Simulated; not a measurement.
# V_S in MgSc2S4 (Fd-3m), charge 0

How does the lattice of MgSc2S4 (Fd-3m) respond to V_S at charge 0, and which states lie at the filling edge? The model is a cell of 56 host atoms with 1 S taken out.

Method: plane-wave PAW DFT, PBEsol; relaxation and single points of a defect supercell.

## (1) Starting point

The cell holds 55 atoms: 8 Mg, 16 Sc and 31 S. Its edges and angles: a = 10.581 Å, b = 10.581 Å, c = 10.581 Å, α = 90.0°, β = 90.0°, γ = 90.0°. It derives from MgSc2S4 (space group Fd-3m). Nearest the centre at fractional (0.383, 0.617, 0.617): Mg6 at 2.44 Å, Sc12 at 2.56 Å, Sc13 at 2.56 Å, Sc18 at 2.56 Å, S54 at 3.50 Å, S39 at 3.50 Å, S40 at 3.50 Å, S47 at 3.74 Å.

Known beforehand: the electronic dielectric constant, 6.61, and the static one, 15.67, from a response run on this crystal (DFPT, PBEsol) at that run's own cell.

The cell's shortest repeat is 10.6 Å.

Spin is on, and the cell's moment is fixed at 2 μB.

## (2) Geometry, PBEsol

Each atom starts 0.05 Å or so off its site in a random direction: a symmetric start keeps its symmetry, and would miss off-centre moves and Jahn–Teller distortions. Forces are taken at one point at (¼, ¼, ¼). The moment is locked at 2 μB to get this spin state; other moments, where tried, are runs of their own.

q0_M2.relax/input.yaml reads:

```yaml
crystal:
  lattice:
    - [10.58071308, 0.0, 0.0]
    - [0.0, 10.58071308, 0.0]
    - [0.0, 0.0, 10.58071308]
  atoms:
    - { symbol: Mg, position: [0.0, 0.0, 0.0] }
    - { symbol: Mg, position: [0.0, 0.5, 0.5] }
    - { symbol: Mg, position: [0.5, 0.0, 0.5] }
    - { symbol: Mg, position: [0.5, 0.5, 0.0] }
    - { symbol: Mg, position: [0.25, 0.25, 0.25] }
    - { symbol: Mg, position: [0.25, 0.75, 0.75] }
    - { symbol: Mg, position: [0.75, 0.25, 0.75] }
    - { symbol: Mg, position: [0.75, 0.75, 0.25] }
    - { symbol: Sc, position: [0.125, 0.125, 0.625] }
    - { symbol: Sc, position: [0.125, 0.625, 0.125] }
    - { symbol: Sc, position: [0.625, 0.125, 0.125] }
    - { symbol: Sc, position: [0.625, 0.625, 0.625] }
    - { symbol: Sc, position: [0.375, 0.375, 0.625] }
    - { symbol: Sc, position: [0.375, 0.875, 0.125] }
    - { symbol: Sc, position: [0.875, 0.375, 0.125] }
    - { symbol: Sc, position: [0.875, 0.875, 0.625] }
    - { symbol: Sc, position: [0.375, 0.125, 0.875] }
    - { symbol: Sc, position: [0.375, 0.625, 0.375] }
    - { symbol: Sc, position: [0.875, 0.125, 0.375] }
    - { symbol: Sc, position: [0.875, 0.625, 0.875] }
    - { symbol: Sc, position: [0.125, 0.375, 0.875] }
    - { symbol: Sc, position: [0.125, 0.875, 0.375] }
    - { symbol: Sc, position: [0.625, 0.375, 0.375] }
    - { symbol: Sc, position: [0.625, 0.875, 0.875] }
    - { symbol: S, position: [0.38308278, 0.11691722, 0.11691722] }
    - { symbol: S, position: [0.88308278, 0.11691722, 0.61691722] }
    - { symbol: S, position: [0.88308278, 0.61691722, 0.11691722] }
    - { symbol: S, position: [0.36691722, 0.36691722, 0.86691722] }
    - { symbol: S, position: [0.36691722, 0.86691722, 0.36691722] }
    - { symbol: S, position: [0.86691722, 0.36691722, 0.36691722] }
    - { symbol: S, position: [0.86691722, 0.86691722, 0.86691722] }
    - { symbol: S, position: [0.36691722, 0.13308278, 0.63308278] }
    - { symbol: S, position: [0.36691722, 0.63308278, 0.13308278] }
    - { symbol: S, position: [0.86691722, 0.13308278, 0.13308278] }
    - { symbol: S, position: [0.86691722, 0.63308278, 0.63308278] }
    - { symbol: S, position: [0.11691722, 0.11691722, 0.38308278] }
    - { symbol: S, position: [0.11691722, 0.61691722, 0.88308278] }
    - { symbol: S, position: [0.61691722, 0.11691722, 0.88308278] }
    - { symbol: S, position: [0.61691722, 0.61691722, 0.38308278] }
    - { symbol: S, position: [0.38308278, 0.38308278, 0.38308278] }
    - { symbol: S, position: [0.38308278, 0.88308278, 0.88308278] }
    - { symbol: S, position: [0.88308278, 0.38308278, 0.88308278] }
    - { symbol: S, position: [0.88308278, 0.88308278, 0.38308278] }
    - { symbol: S, position: [0.13308278, 0.36691722, 0.63308278] }
    - { symbol: S, position: [0.13308278, 0.86691722, 0.13308278] }
    - { symbol: S, position: [0.63308278, 0.36691722, 0.13308278] }
    - { symbol: S, position: [0.63308278, 0.86691722, 0.63308278] }
    - { symbol: S, position: [0.13308278, 0.13308278, 0.86691722] }
    - { symbol: S, position: [0.13308278, 0.63308278, 0.36691722] }
    - { symbol: S, position: [0.63308278, 0.13308278, 0.36691722] }
    - { symbol: S, position: [0.63308278, 0.63308278, 0.86691722] }
    - { symbol: S, position: [0.11691722, 0.38308278, 0.11691722] }
    - { symbol: S, position: [0.11691722, 0.88308278, 0.61691722] }
    - { symbol: S, position: [0.61691722, 0.38308278, 0.61691722] }
    - { symbol: S, position: [0.61691722, 0.88308278, 0.11691722] }
  host:
    repeats: [1, 1, 1]
    atoms:
      - { symbol: Mg, position: [0.0, 0.0, 0.0] }
      - { symbol: Mg, position: [0.0, 0.5, 0.5] }
      # ... 54 more atoms of the perfect host
basis:
  ecutwfc: 420
  xc_grid: 2
hamiltonian:
  xc: pbesol
kpoints:
  mp_grid: { grid: [1, 1, 1], shift: [0.25, 0.25, 0.25] }
magnetization:
  spin_polarized: true
  initial_magnetization: 2
  spin_locking: { lock_magnetization: hard }
scf:
  occupations: { method: fixed }
  max_iter: 60
output:
  forces: true
  charged_corrections:
    epsilon: 6.61
    static_epsilon: 15.67
    defect_position: [0.383083, 0.616917, 0.616917]
relax:
  f_tol: 0.02
  max_steps: 80
  random_displacement: { amplitude: 0.05, seed: 6363 }
checkpoint:
  write: "../q0_M2.relax.run"
  compress: false
  write_wavefunctions: true
  write_every: 100000
```

Command:

```console
$ dft run input.yaml --threads 4 --pin off --max-ram 7536MiB --backend cpu --events-out ev --progress --plain --runs-dir out
```

Numbers of over 12 decimals in the logs are rounded to 6 here.

What it wrote:

```text
[... repeated set-up lines and file paths are left out, and long positions are rounded to six places ...]
Engine: dft, aarch64-unknown-linux-gnu
Pseudopotentials: kind: paw
Pseudopotential: Mg, paw, valence charge 10, recommended cutoff 420 eV (normal), Mg.paw
Pseudopotential: Sc, paw, valence charge 11, recommended cutoff 420 eV (normal), Sc.paw
Pseudopotential: S, paw, valence charge 6, recommended cutoff 420 eV (normal), S.paw
Functional definition: PBEsol
  exchange = pbesol_x
  correlation = pbesol_c
Crystal: 55 atoms, lattice volume = 1184.527 Å³
Basis set: ecut = 420 eV, 23031 PW (Γ), exchange–correlation on 144×144×144 points (8 copies of the dense FFT grid, shifted against one another)
Bands: 277, of which v1, the nominal top of the filled ones, is band 221 counted from 1 (220 counted from 0)
Symmetry: 1 space group operations
k-points: 1
Non-local potential: Mg, projectors of the file, l = 0: 3, l = 1: 2, l = 2: 1
Non-local potential: Sc, projectors of the file, l = 0: 3, l = 1: 2, l = 2: 3, l = 3: 1
Non-local potential: S, projectors of the file, l = 0: 2, l = 1: 2, l = 2: 2
PAW form: soft (Blöchl's): semilocal exchange-correlation on the pseudo side does not see the compensation charge
PAW frozen core: Mg, regenerated for the run's functional, and the local potential with it (the file was generated under x = pbe(κ = 0.804, μ = 0.219515), c = pbe(β = 0.066725))
PAW frozen core: Sc, regenerated for the run's functional, and the local potential with it (the file was generated under x = pbe(κ = 0.804, μ = 0.219515), c = pbe(β = 0.066725))
PAW frozen core: S, regenerated for the run's functional, and the local potential with it (the file was generated under x = pbe(κ = 0.804, μ = 0.219515), c = pbe(β = 0.066725))
PAW one-centre angular grid: Mg, 110 points (default); XC on 64 Gauss nodes
PAW one-centre angular grid: Sc, 590 points (default); XC on 64 Gauss nodes
PAW one-centre angular grid: S, 110 points (default); XC on 64 Gauss nodes
Initial density: superposition of atomic densities (chi_scale 0.1, normalization cell, long waves kept (reshape's long-wave potential 0.15 eV rms))
Starting moments: Σ|m| = 2 μB on 55 of 55 sites
Initial wavefunctions: pseudopotential atomic-orbital guess
Functional: x = pbesol(κ = 0.804, μ = 0.123457), c = pbesol(β = 0.046)
SCF iter   1: F=—  HF=-76614.800532 eV  |F-HF|=—  |Δ(HF+E_count)|=         —  Δρ=1.98e-2 (↑1.98e-2 ↓1.95e-2)  dr2=4.12e1  dr2_m=1.42e-1  M=2.000 μB ∫|m|=2.011 μB  β_m=0.30  ethr=3.10e-3  ⟨swp⟩=4.0  Hψ=1690  notcnv=0  defer=100
preconditioner: auto → Resta (q_TF=auto, 2.315 Å⁻¹)  ε∞=7.0  [insulator: Δε(μ)=0.078 eV  Ē_g=6.973 eV  n_scr=250 (ndim 8)  ℏωp=17.1 eV  f_vac=0.000  ε∞_Penn≈7.0]
spin=Collinear: Resta preconditioning applied to the charge; magnetization (m = ρ↑ − ρ↓) channel mixes plain (no charge-response kernel on spin).
SCF iter   2: F=—  HF=-76609.804773 eV  |F-HF|=—  |Δ(HF+E_count)|=    5.00e0  Δρ=1.29e-2 (↑1.20e-2 ↓1.29e-2)  dr2=1.53e1  dr2_m=4.51e-2  M=2.000 μB ∫|m|=2.006 μB  β_m=0.50  ethr=3.10e-3  ⟨swp⟩=4.0  Hψ=870  notcnv=0  defer=105
SCF iter   3: F=—  HF=-76607.160684 eV  |F-HF|=—  |Δ(HF+E_count)|=    2.64e0  Δρ=5.44e-3 (↑5.44e-3 ↓4.71e-3)  dr2=2.33e0  dr2_m=2.18e-2  M=2.000 μB ∫|m|=2.046 μB  β_m=0.56  ethr=3.10e-3  ⟨swp⟩=3.0  Hψ=653  notcnv=0  defer=106
SCF iter   4: F=—  HF=-76606.960164 eV  |F-HF|=—  |Δ(HF+E_count)|=   2.01e-1  Δρ=2.43e-3 (↑2.43e-3 ↓1.80e-3)  dr2=3.27e-1  dr2_m=5.90e-3  M=2.000 μB ∫|m|=2.072 μB  β_m=0.58  ethr=5.28e-4  ⟨swp⟩=3.0  Hψ=801  notcnv=0  defer=106
SCF iter   5: F=—  HF=-76606.967556 eV  |F-HF|=—  |Δ(HF+E_count)|=   7.39e-3  Δρ=9.76e-4 (↑9.76e-4 ↓9.31e-4)  dr2=5.89e-2  dr2_m=4.03e-4  M=2.000 μB ∫|m|=2.087 μB  β_m=0.72  ethr=7.39e-5  ⟨swp⟩=3.5  Hψ=851  notcnv=0  defer=108
SCF iter   6: F=—  HF=-76606.994756 eV  |F-HF|=—  |Δ(HF+E_count)|=   2.72e-2  Δρ=4.08e-4 (↑4.08e-4 ↓3.09e-4)  dr2=1.02e-2  dr2_m=1.21e-4  M=2.000 μB ∫|m|=2.091 μB  β_m=0.76  ethr=1.33e-5  ⟨swp⟩=3.5  Hψ=812  notcnv=0  defer=108
SCF iter   7: F=—  HF=-76606.999283 eV  |F-HF|=—  |Δ(HF+E_count)|=   4.53e-3  Δρ=2.28e-4 (↑2.28e-4 ↓1.63e-4)  dr2=3.08e-3  dr2_m=4.29e-5  M=2.000 μB ∫|m|=2.090 μB  β_m=0.80  ethr=2.30e-6  ⟨swp⟩=3.5  Hψ=886  notcnv=0  defer=108
SCF iter   8: F=—  HF=-76607.001885 eV  |F-HF|=—  |Δ(HF+E_count)|=   2.60e-3  Δρ=6.70e-5 (↑6.70e-5 ↓5.94e-5)  dr2=3.10e-4  dr2_m=2.01e-6  M=2.000 μB ∫|m|=2.088 μB  β_m=0.81  ethr=6.96e-7  ⟨swp⟩=2.0  Hψ=982  notcnv=0  defer=108
SCF iter   9: F=—  HF=-76607.002104 eV  |F-HF|=—  |Δ(HF+E_count)|=   2.19e-4  Δρ=3.02e-5 (↑3.02e-5 ↓2.36e-5)  dr2=5.52e-5  dr2_m=8.51e-7  M=2.000 μB ∫|m|=2.088 μB  β_m=0.80  ethr=7.02e-8  ⟨swp⟩=2.5  Hψ=880  notcnv=0  defer=108
SCF iter  10: F=—  HF=-76607.002133 eV  |F-HF|=—  |Δ(HF+E_count)|=   2.90e-5  Δρ=9.80e-6 (↑9.80e-6 ↓7.87e-6)  dr2=4.85e-6  dr2_m=1.17e-7  M=2.000 μB ∫|m|=2.088 μB  β_m=0.85  ethr=2.26e-9  ⟨swp⟩=2.5  Hψ=1875  notcnv=0
SCF iter  11: F=—  HF=-76607.002138 eV  |F-HF|=—  |Δ(HF+E_count)|=   4.52e-6  Δρ=7.49e-6 (↑7.49e-6 ↓3.99e-6)  dr2=2.90e-6  dr2_m=6.74e-8  M=2.000 μB ∫|m|=2.088 μB  β_m=0.74  ethr=1.10e-9  ⟨swp⟩=3.5  Hψ=1351  notcnv=0
SCF iter  12: F=-76607.002138 eV  HF=-76607.002138 eV  |F-HF|=5.45e-8  |Δ(HF+E_count)|=   5.14e-8  Δρ=2.13e-6 (↑2.13e-6 ↓1.58e-6)  dr2=2.05e-7  dr2_m=5.54e-9  M=2.000 μB ∫|m|=2.088 μB  ethr=6.57e-10  ⟨swp⟩=3.5  Hψ=1087  notcnv=0
SCF 1 converged in 12 iterations: F = -76607.002138 eV  dr2 = 2.05e-7
  greatest PAW one-centre occupation: 1.000 electrons in one spin orbital (limit 2), on the Mg atom at site 6 (counted from 0), in its partial waves of l = 0
relax step   1: F+E_penalty+E_count = -76607.00213765 eV  Δ(F+E_penalty+E_count) = +0.000e0 eV  max|allowed force component| = 8.555e-1 eV/Å  Δτ_max = 0.0000 Å  (12 SCF iters, dr2 threshold 1.00e-5 eV, accepted)
[... the SCF cycles and remarks between the steps are left out from here to the last step ...]
relax step   2: F+E_penalty+E_count = -76607.73560434 eV  Δ(F+E_penalty+E_count) = -7.335e-1 eV  max|allowed force component| = 2.879e-1 eV/Å  Δτ_max = 0.1915 Å  (8 SCF iters, dr2 threshold 4.57e-5 eV, accepted)
relax step   3: F+E_penalty+E_count = -76607.84150473 eV  Δ(F+E_penalty+E_count) = -1.059e-1 eV  max|allowed force component| = 1.214e-1 eV/Å  Δτ_max = 0.0592 Å  (7 SCF iters, dr2 threshold 5.18e-6 eV, accepted)
relax step   4: F+E_penalty+E_count = -76607.85988877 eV  Δ(F+E_penalty+E_count) = -1.838e-2 eV  max|allowed force component| = 5.526e-2 eV/Å  Δτ_max = 0.0262 Å  (7 SCF iters, dr2 threshold 1.67e-6 eV, accepted)
relax step   5: F+E_penalty+E_count = -76607.86587967 eV  Δ(F+E_penalty+E_count) = -5.991e-3 eV  max|allowed force component| = 3.234e-2 eV/Å  Δτ_max = 0.0758 Å  (8 SCF iters, dr2 threshold 5.43e-7 eV, accepted)
SCF iter   1: F=—  HF=-76607.865913 eV  |F-HF|=—  |Δ(HF+E_count)|=         —  Δρ=2.63e-4 (↑2.33e-4 ↓2.63e-4)  dr2=2.10e-3  dr2_m=2.23e-5  M=2.000 μB ∫|m|=2.095 μB  β_m=0.30  ethr=4.32e-6  ⟨swp⟩=5.0  Hψ=1164  notcnv=0  defer=108
SCF iter   2: F=—  HF=-76607.865784 eV  |F-HF|=—  |Δ(HF+E_count)|=   1.28e-4  Δρ=1.85e-4 (↑1.65e-4 ↓1.85e-4)  dr2=8.98e-4  dr2_m=1.30e-5  M=2.000 μB ∫|m|=2.095 μB  β_m=0.60  ethr=4.76e-7  ⟨swp⟩=1.0  Hψ=592  notcnv=0  defer=107
SCF iter   3: F=—  HF=-76607.865748 eV  |F-HF|=—  |Δ(HF+E_count)|=   3.69e-5  Δρ=3.53e-5 (↑3.29e-5 ↓3.53e-5)  dr2=5.22e-5  dr2_m=2.95e-7  M=2.000 μB ∫|m|=2.095 μB  β_m=0.62  ethr=2.03e-7  ⟨swp⟩=2.0  Hψ=874  notcnv=0  defer=102
SCF iter   4: F=—  HF=-76607.866636 eV  |F-HF|=—  |Δ(HF+E_count)|=   8.88e-4  Δρ=9.88e-6 (↑9.88e-6 ↓9.69e-6)  dr2=7.06e-6  dr2_m=2.92e-8  M=2.000 μB ∫|m|=2.095 μB  β_m=0.77  ethr=1.18e-8  ⟨swp⟩=2.0  Hψ=872  notcnv=0  defer=100
SCF iter   5: F=—  HF=-76607.866638 eV  |F-HF|=—  |Δ(HF+E_count)|=   1.99e-6  Δρ=3.77e-6 (↑3.77e-6 ↓3.24e-6)  dr2=1.13e-6  dr2_m=1.02e-8  M=2.000 μB ∫|m|=2.095 μB  β_m=0.80  ethr=1.60e-9  ⟨swp⟩=2.5  Hψ=873  notcnv=0  defer=101
SCF iter   6: F=—  HF=-76607.866638 eV  |F-HF|=—  |Δ(HF+E_count)|=   2.07e-7  Δρ=1.86e-6 (↑1.86e-6 ↓1.44e-6)  dr2=2.65e-7  dr2_m=2.17e-9  M=2.000 μB ∫|m|=2.095 μB  β_m=0.80  ethr=2.56e-10  ⟨swp⟩=2.0  Hψ=867  notcnv=0  defer=101
SCF iter   7: F=-76607.866638 eV  HF=-76607.866638 eV  |F-HF|=5.60e-9  |Δ(HF+E_count)|=   2.91e-8  Δρ=6.05e-7 (↑6.05e-7 ↓5.15e-7)  dr2=2.85e-8  dr2_m=1.93e-10  M=2.000 μB ∫|m|=2.095 μB  ethr=2.26e-11  ⟨swp⟩=3.5  Hψ=1424  notcnv=0
SCF 6 converged in 7 iterations: F = -76607.866638 eV  dr2 = 2.85e-8
relax step   6: F+E_penalty+E_count = -76607.86663816 eV  Δ(F+E_penalty+E_count) = -7.585e-4 eV  max|allowed force component| = 1.476e-2 eV/Å  Δτ_max = 0.0165 Å  (7 SCF iters, accepted)
NSCF: frozen V_eff on 1 k-points
the band table was solved once a step of the walk had ended and its energy, with any forces and stress, was formed, with the checks that follow a solve (2358 applications of the Hamiltonian). They found nothing against the state; [...]
SCF converged after 7 iterations
Stability checked in part: among states of this total moment the steps that led to this state did not find it unstable. No probe was made; neither looks for a lower state of another moment (fixed_total_moment; see scf.lower_state_search)
Magnetization: 2.0000 μB (222.0000 up, 220.0000 down)
Absolute magnetization: 2.0959 μB (∫|ρ↑−ρ↓|, with the PAW one-centre terms)
Spin contamination: 0.0033 ħ² per cell (⟨S²⟩ above its minimum at these occupations)
Per-site moments (μB) at R_I (Å): [(0.00746382, 1.003591), (0.00781501, 0.998508), (0.00794488, 0.999157), [... 52 left out ...]
Free energy (F): -76607.866638 eV
Harris-Foulkes:  -76607.866638 eV  (|F-HF|=5.60e-9)
Internal energy: -76607.866638 eV  (E = F + TS)
E sigma→0 (E₀):  -76607.866638 eV
Fermi energy:    7.618364 (↑ 7.618364, ↓ 5.577759) eV
--- Per-component energies (eV) ---
  E_band       = -5881.270406
  E_kinetic    = 8134.646148
  E_local      = -33832.162694  (includes V_loc(G=0)·N_el)
  E_nonlocal   = 2950.859147
  E_hartree    = 12088.770756
  E_xc         = -4899.361695
  E_vxc        = -5111.025912  (∫ρ·V_xc dr)
  E_paw        = -35258.691821  (= ΣΔE_a)
  E_vpaw       = -2201.128671  (= ΣTr[D̂ρ^β])
  E_aug_tail   = 0.000189  (compensation charges beyond the density's cutoff)
  E_ewald      = -25796.382394
  E_core_change = 4.455727  (= ΣΔE_core)
  E_smearing   = -0.000000  (= −TS)
  E_closure    = 0.000000  (closes the sum)
  Σ components = -76607.866638   (vs F -76607.866638, Δ=0.00e0)
--- Forces (eV/Å), atoms counted from 1 ---
  atom   1  Mg    -0.00111905     0.00051218     0.00096696
  atom   2  Mg     0.00134824     0.00271661     0.00306130
  [... 3 atoms left out ...]
  atom   6  Mg     0.00150058    -0.00148396    -0.00175059
  [... 5 atoms left out ...]
  atom  12  Sc    -0.00706336     0.00025037    -0.00150106
  atom  13  Sc     0.00405062     0.01475881    -0.00547783
  [... 4 atoms left out ...]
  atom  18  Sc     0.00173277    -0.00709781     0.00679017
  [... 9 atoms left out ...]
  atom  28  S     -0.00482725    -0.00481164     0.00590016
  [... 10 atoms left out ...]
  atom  39  S      0.00138546    -0.00020177    -0.00058090
  atom  40  S      0.00036838     0.00034349    -0.00115255
  [... 3 atoms left out ...]
  atom  44  S     -0.00355022    -0.00680998     0.00208339
  [... 4 atoms left out ...]
  atom  49  S     -0.00111753     0.00206856    -0.00319305
  [... 4 atoms left out ...]
  atom  54  S      0.00058046    -0.00066881    -0.00006405
  [... 1 atom left out ...]
  max |Σ_I F_I| component: 2.00e-5 eV/Å
--- Band table (eV) ---
  k-point 0 ↑: bands = ["-69.0228", "-68.5778", "-68.5673", "-68.5670", [... 269 left out ...] "9.8864", "9.9132", "9.9569", "9.9634"]
  k-point 0 ↓: bands = ["-68.9994", "-68.5741", "-68.5638", "-68.5634", [... 269 left out ...] "9.9166", "9.9472", "9.9895", "10.0149"]
--- Relaxed structure (6 steps of the walk, 6 accepted, 0 SCFs on fresh bases) ---
  F+E_penalty+E_count = -76607.86663816 eV   max|allowed force component| = 1.476e-2 eV/Å
  atoms:
    - { symbol: Mg, position: [-0.001049, 0.001337, 0.000914] }
    - { symbol: Mg, position: [0.003007, 0.497471, 0.497093] }
    [... 3 atoms left out ...]
    - { symbol: Mg, position: [0.254073, 0.746174, 0.745773] }
    [... 5 atoms left out ...]
    - { symbol: Sc, position: [0.643159, 0.626640, 0.626340] }
    - { symbol: Sc, position: [0.373075, 0.355895, 0.626105] }
    [... 4 atoms left out ...]
    - { symbol: Sc, position: [0.373032, 0.626548, 0.355700] }
    [... 9 atoms left out ...]
    - { symbol: S, position: [0.366916, 0.368315, 0.864329] }
    [... 10 atoms left out ...]
    - { symbol: S, position: [0.611521, 0.619624, 0.388143] }
    - { symbol: S, position: [0.380075, 0.388646, 0.388264] }
    [... 3 atoms left out ...]
    - { symbol: S, position: [0.135536, 0.367490, 0.632922] }
    [... 4 atoms left out ...]
    - { symbol: S, position: [0.135442, 0.633334, 0.367057] }
    [... 4 atoms left out ...]
    - { symbol: S, position: [0.611568, 0.388462, 0.619215] }
    [... 1 atom left out ...]
```

The job ended after 2.7 min (4 threads of Arm Neoverse V2, shared host; peak memory 3.4 GiB; 10 min of CPU time).

Relaxation path:

| step | energy less that of the first step (eV) | largest force component (eV/Å) |
| --- | --- | --- |
| 1 | 0.0000 | 0.8555 |
| 2 | -0.7335 | 0.2879 |
| 3 | -0.8394 | 0.1214 |
| 4 | -0.8578 | 0.0553 |
| 5 | -0.8637 | 0.0323 |
| 6 | -0.8645 | 0.0148 |

The atoms that moved most (Å, from the sites as typed, ahead of the random displacement, the mean shift of all atoms taken out):

| atom | dx | dy | dz | length |
| --- | --- | --- | --- | --- |
| Sc13 | -0.019 | -0.205 | 0.012 | 0.207 |
| Sc18 | -0.019 | 0.013 | -0.204 | 0.205 |
| Sc12 | 0.194 | 0.014 | 0.015 | 0.195 |
| S32 | 0.001 | -0.093 | 0.013 | 0.094 |
| S33 | 0.000 | 0.013 | -0.092 | 0.093 |
| S35 | 0.088 | 0.002 | 0.002 | 0.088 |
| S40 | -0.030 | 0.056 | 0.056 | 0.084 |
| S39 | -0.056 | 0.025 | 0.054 | 0.082 |

The largest force component ends at 0.0148 eV/Å, within the tolerance of 0.02 eV/Å. The energy fell by 0.86 eV, counted from the randomly displaced start.

The atoms nearest to the centre after the run:

| atom | distance (Å) |
| --- | --- |
| Mg6 | 2.365 |
| Sc12 | 2.756 |
| Sc13 | 2.766 |
| Sc18 | 2.768 |
| S40 | 3.419 |
| S54 | 3.419 |
| S39 | 3.421 |
| S28 | 3.715 |
| S29 | 3.721 |
| S44 | 3.722 |
| S51 | 3.725 |
| S49 | 3.726 |
| S47 | 3.727 |

(Continued in part 2 of 2.)

[Logs are printed without paths, hosts, clocks, repeated set-up lines and the standing remarks that a program may print on its own settings, such as how far it seeks lower states.]

[Hosts, paths, dates, database ids (printed as entryN), source tags and the programs' standing remarks are cut or masked in the printed files.]

[A defect's name tells the site on which it was built; relaxed atoms can leave that site.]

[For some hosts the program warned that the k-mesh of the response run may be too coarse for force constants and the static dielectric constant; such warnings are not shown here.]
